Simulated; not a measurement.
# InAs (F-43m): phonons up a ladder of methods, part 3 of 3

Which level is worth its cost for the vibrations of InAs (F-43m)?

DFT PBEsol, scalar-relativistic, plane waves, PAW; PAW set soft_1 (the session's first sound run).

So far, highest optical mode at the zone centre (no LO-TO term) (cm⁻¹): step 4 (phonons at this level, cutoff 420 eV, level PBEsol, PAW …) 208; step 6 (LDA, PAW; PAW set soft_1, cell volume -3.0 %) 214; step 8 (PBE, PAW; PAW set soft_1, cell volume +5.0 %) 198; step 10 (PBE+D3(BJ), PAW; PAW set soft_1, cell volume +1.2 %) 208.

The database entry behind the starting cell differs from later determinations by our own check (about 0.4 % short), so it need not match the best structure at ambient conditions.

**11. Relaxation at the next level, cutoff 500 eV, level r2SCAN, PAW; PAW set soft 1**

The meta-GGA r2SCAN uses the kinetic energy density and often gives cells nearer experiment than a GGA. The cell is relaxed at this level first, starting from the base cell; the level goes from PBEsol, PAW; PAW set soft_1 to r2SCAN, PAW; PAW set soft_1, with a cutoff of 500 eV.

This step: DFT r2SCAN, scalar-relativistic, plane waves, PAW; PAW set soft_1.

input.yaml reads:

```yaml
crystal:
  lattice:
    - [0.0, 3.0435397008, 3.0435397008]
    - [3.0435397008, 0.0, 3.0435397008]
    - [3.0435397008, 3.0435397008, 0.0]
  atoms:
    - { symbol: In, position: [0.0, 0.0, 0.0] }
    - { symbol: As, position: [0.25, 0.25, 0.25] }
kpoints:
  mp_grid: { grid: [12, 12, 12] }
hamiltonian:
  xc: r2scan
  pseudopotentials: { kind: paw, paw: { folder: soft_1 } }
scf:
  occupations: { method: methfessel_paxton, width: 0.2 }
output:
  forces: true
  stress: true
  eigenvalues: true
relax:
  adjacent_minimum: "off"
  f_tol: 0.001
  max_steps: 60
  cell: { stress_tol: 0.01 }
```

Launch:

```console
> dft run input.yaml --threads 4 --pin off --max-ram 16384MiB --backend cpu --events-out ev --progress --plain --runs-dir out
```

Numbers of over 12 decimals in the logs are rounded to 6 here.

Output:

```text
[...]
Crystal: 2 atoms, lattice volume = 56.385 Å³
Basis set: ecut = 500 eV, 1459 PW (Γ), exchange–correlation on 128×128×128 points (64 copies of the dense FFT grid, shifted against one another)
Bands: 18, of which v1, the nominal top of the filled ones, is band 14 counted from 1 (13 counted from 0)
Symmetry: 24 space group operations
[...]
k-point 71: bands = [... 10 lower, -3.0274, 1.3937, 4.1421, 4.2463, 11.5095, 11.6276, 12.4598, 13.5408]
--- Relaxed structure (3 steps of the walk, 3 accepted, 1 SCFs on fresh bases) ---
[...]
cell:  # Å, volume = 56.9851 Å³
    - [0, 3.054292, 3.054292]
    - [3.054292, 0, 3.054292]
    - [3.054292, 3.054292, 0]
  atoms:
    - { symbol: In, position: [0, 0, 0] }
    - { symbol: As, position: [0.25, 0.25, 0.25] }
[key lines of the parts left out:]
SCF converged after 7 iterations
Free energy (F): -10477.249311 eV
Fermi energy:    7.102584 eV
P = ⅓ Tr σ = -0.0044 GPa (-0.044 kbar)
```

It took 24 s on 4 threads of Arm Neoverse V1, shared host; peak memory 0.56 GiB.

The steps of the relaxation:

```tsv
step	energy less that of the first step (eV)	largest force component (eV/Å)	pressure (GPa)	volume (Å³)
1	0.0000	0.0000	0.62	56.39
2	-0.0009	0.0000	-0.26	57.24
3	-0.0011	0.0000	-0.01	56.99
4*	-0.0011	0.0000	0.00	56.99
```

Relaxation steps marked * repeat the geometry before them on a plane-wave basis chosen anew for their cell, so energy and pressure can jump there.

Forces are held to the 24 operations that the run works with; a distortion that breaks them can't arise in this run.

```tsv
conventional cell, symmetrised	before	after	change
a (Å)	6.087	6.109	+0.4 %
b (Å)	6.087	6.109	+0.4 %
c (Å)	6.087	6.109	+0.4 %
volume (Å³/atom)	28.19	28.49	+1.1 %
```

Final coordinates:

```cif
data_structure
_symmetry_space_group_name_H-M 'P 1'
_symmetry_Int_Tables_number 1
_cell_length_a 4.3194
_cell_length_b 4.3194
_cell_length_c 4.3194
_cell_angle_alpha 60.000
_cell_angle_beta 60.000
_cell_angle_gamma 60.000
_cell_volume 56.99
loop_
_atom_site_label
_atom_site_type_symbol
_atom_site_fract_x
_atom_site_fract_y
_atom_site_fract_z
_atom_site_occupancy
In1 In 0.00000 0.00000 0.00000 1
As2 As 0.25000 0.25000 0.25000 1
```

The volume is 28.49 Å³/atom, +1.1 % against the base level.

**12. Phonons at this level, cutoff 500 eV, level r2SCAN, PAW; PAW set soft 1**

Phonons at this level's own cell.

input.yaml, the sections that differ from step 11:

```yaml
crystal:
  lattice:
    - [0.0, 3.0542917475, 3.0542917475]
    - [3.0542917475, 0.0, 3.0542917475]
    - [3.0542917475, 3.0542917475, 0.0]
  atoms:
    - { symbol: In, position: [0.0, 0.0, 0.0] }
    - { symbol: As, position: [0.25, 0.25, 0.25] }
output:
  eigenvalues: true
phonons:
  method: dfpt
# kpoints, hamiltonian, scf: as in step 11
# relax: removed
```

Output:

```text
[...]
Crystal: 2 atoms, lattice volume = 56.985 Å³
Basis set: ecut = 500 eV, 1459 PW (Γ), exchange–correlation on 160×160×160 points (125 copies of the dense FFT grid, shifted against one another)
Bands: 18, of which v1, the nominal top of the filled ones, is band 14 counted from 1 (13 counted from 0)
Symmetry: 24 space group operations
k-points: 280 of 1728 (irreducible under 4 space group operations, time reversal used)
[...]
k-point 1: bands = [... 10 lower, -4.9786, 5.8799, 6.9575, 6.9575, 8.0545, 11.3342, 11.4444, 11.4444]
  k-point 2: bands = [... 10 lower, -4.7700, 4.6123, 6.7422, 6.7422, 8.5431, 11.6924, 11.7517, 11.7517]
  k-point 279: bands = [... 10 lower, -3.0274, 1.3937, 4.1421, 4.2463, 11.5095, 11.6276, 12.4598, 13.5408]
[...]
ASR residual: 5.683e-5 → 0.000e0 eV/Å²; symmetrization residual: 6.626e-6 eV/Å²
  ASR residual per site (eV/Å²): 5.68e-5 2.24e-5
  Γ frequencies (cm⁻¹): 0.00 0.00 0.00 208.79 208.79 208.79
[...]
[key lines of the parts left out:]
SCF converged after 10 iterations
Free energy (F): -10477.249312 eV
Fermi energy:    7.102584 eV
```

Wall time 1.8 min (4 threads); peak memory 2 GiB.

Patterns of degenerate modes are one choice out of their space. Modes at Γ, with each element's share of the kinetic energy:

```tsv
mode	frequency (cm⁻¹)	symmetry	In %	As %
1	0.0	acoustic	61	39
2	0.0	acoustic	61	39
3	0.0	acoustic	61	39
4	208.8	T2	39	61
5	208.8	T2	39	61
6	208.8	T2	39	61
```

The highest optical mode at the zone centre (no LO-TO term) is 208.8 cm⁻¹, +0.8 cm⁻¹ against the base run, at a volume +1.1 % from the base.

**13. Side by side**

Times are for 4 threads of Arm Neoverse V1, shared host. The series side by side:

```tsv
no.	level	highest optical mode at the zone centre (no LO-TO term) (cm⁻¹)	volume per atom (Å³)	time	memory (GiB)
1	PBEsol, PAW; PAW set soft_1	208.0	28.19	15 s	0.76
2	LDA, PAW; PAW set soft_1	213.7	27.35	16 s	0.73
3	PBE, PAW; PAW set soft_1	198.1	29.60	17 s	0.78
4	PBE+D3(BJ), PAW; PAW set soft_1	208.0	28.53	16 s	0.77
5	r2SCAN, PAW; PAW set soft_1	208.8	28.49	1.8 min	2.0
```

**14. The ladder**

All rungs together, with their cost.

Cost is the CPU time of the rung's last relaxation and its phonon run. Ladder, by row:

```tsv
level	volume (Å³/atom)	gap on mesh (eV)	highest optical mode at Γ (cm⁻¹)	lowest solved mode, acoustic zeros apart (cm⁻¹)	highest frequency (cm⁻¹)	zero-point energy (eV/cell)	mean ε∞	core-minutes
PBEsol, PAW; PAW set soft_1	28.19	0	208	208	–	–	–	1.3
LDA, PAW; PAW set soft_1	27.35	0	213.7	213.7	–	–	–	1.6
PBE, PAW; PAW set soft_1	29.6	0	198.1	198.1	–	–	–	1.7
PBE+D3(BJ), PAW; PAW set soft_1	28.53	0	208	208	–	–	–	1.6
r2SCAN, PAW; PAW set soft_1	28.49	0.081	208.8	208.8	–	–	–	8.5
```

**15. What came out**

```
highest optical mode at the zone centre (no LO-TO term), PBEsol, PAW; PAW set soft_1     : 208 cm⁻¹
highest optical mode at the zone centre (no LO-TO term), LDA, PAW; PAW set soft_1        : 214 cm⁻¹
highest optical mode at the zone centre (no LO-TO term), PBE, PAW; PAW set soft_1        : 198 cm⁻¹
highest optical mode at the zone centre (no LO-TO term), PBE+D3(BJ), PAW; PAW set soft_1 : 208 cm⁻¹
highest optical mode at the zone centre (no LO-TO term), r2SCAN, PAW; PAW set soft_1     : 209 cm⁻¹
```

What this shows: By the CPU time of the phonon run, the cheapest rung within 2 % of the dearest one (r2SCAN, PAW; PAW set soft_1, 209 cm⁻¹) in this frequency is PBEsol, PAW; PAW set soft_1 (208 cm⁻¹). Cost alone does not say which rung is right; that takes a measurement or a higher method. Across the rungs the highest optical mode at the zone centre (no LO-TO term) spans 198 cm⁻¹ (PBE, PAW; PAW set soft_1) to 214 cm⁻¹ (LDA, PAW; PAW set soft_1), a spread of 7.5 % of the base value, while the cell spans 27.35 (LDA, PAW; PAW set soft_1) to 29.60 Å³/atom (PBE, PAW; PAW set soft_1). The phonon runs cost from 55 s (PBEsol, PAW; PAW set soft_1) to 7 min (r2SCAN, PAW; PAW set soft_1) of CPU time. The gap on the mesh is under 0.05 eV for PBEsol, PAW; PAW set soft_1, LDA, PAW; PAW set soft_1, PBE, PAW; PAW set soft_1 and PBE+D3(BJ), PAW; PAW set soft_1 and larger for the other rungs. Where the functional closes the gap at Γ, the partly filled states at that one point of a Γ-centred mesh soften the zone-centre modes by up to a few per cent. With no gap, or one that is small against the smearing, the frequencies hang on the k mesh and the smearing, most of all near Kohn anomalies. A semilocal functional can close a gap that the real compound would have, so the metallic treatment may be an artefact of the level. The PAW files were made for PBE and serve the other functionals too. In the phonons the program treats the change of the C6 weights of the dispersion term with coordination only in part. These are harmonic frequencies at zero temperature: anharmonic shifts, linewidths and thermal expansion are left out.

[Logs are printed without paths, hosts, clocks, repeated set-up lines and the standing remarks that a program may print on its own settings, such as how far it seeks lower states.]

[Hosts, paths, dates, database ids (printed as entryN), source tags and the programs' standing remarks are cut or masked in the printed files.]
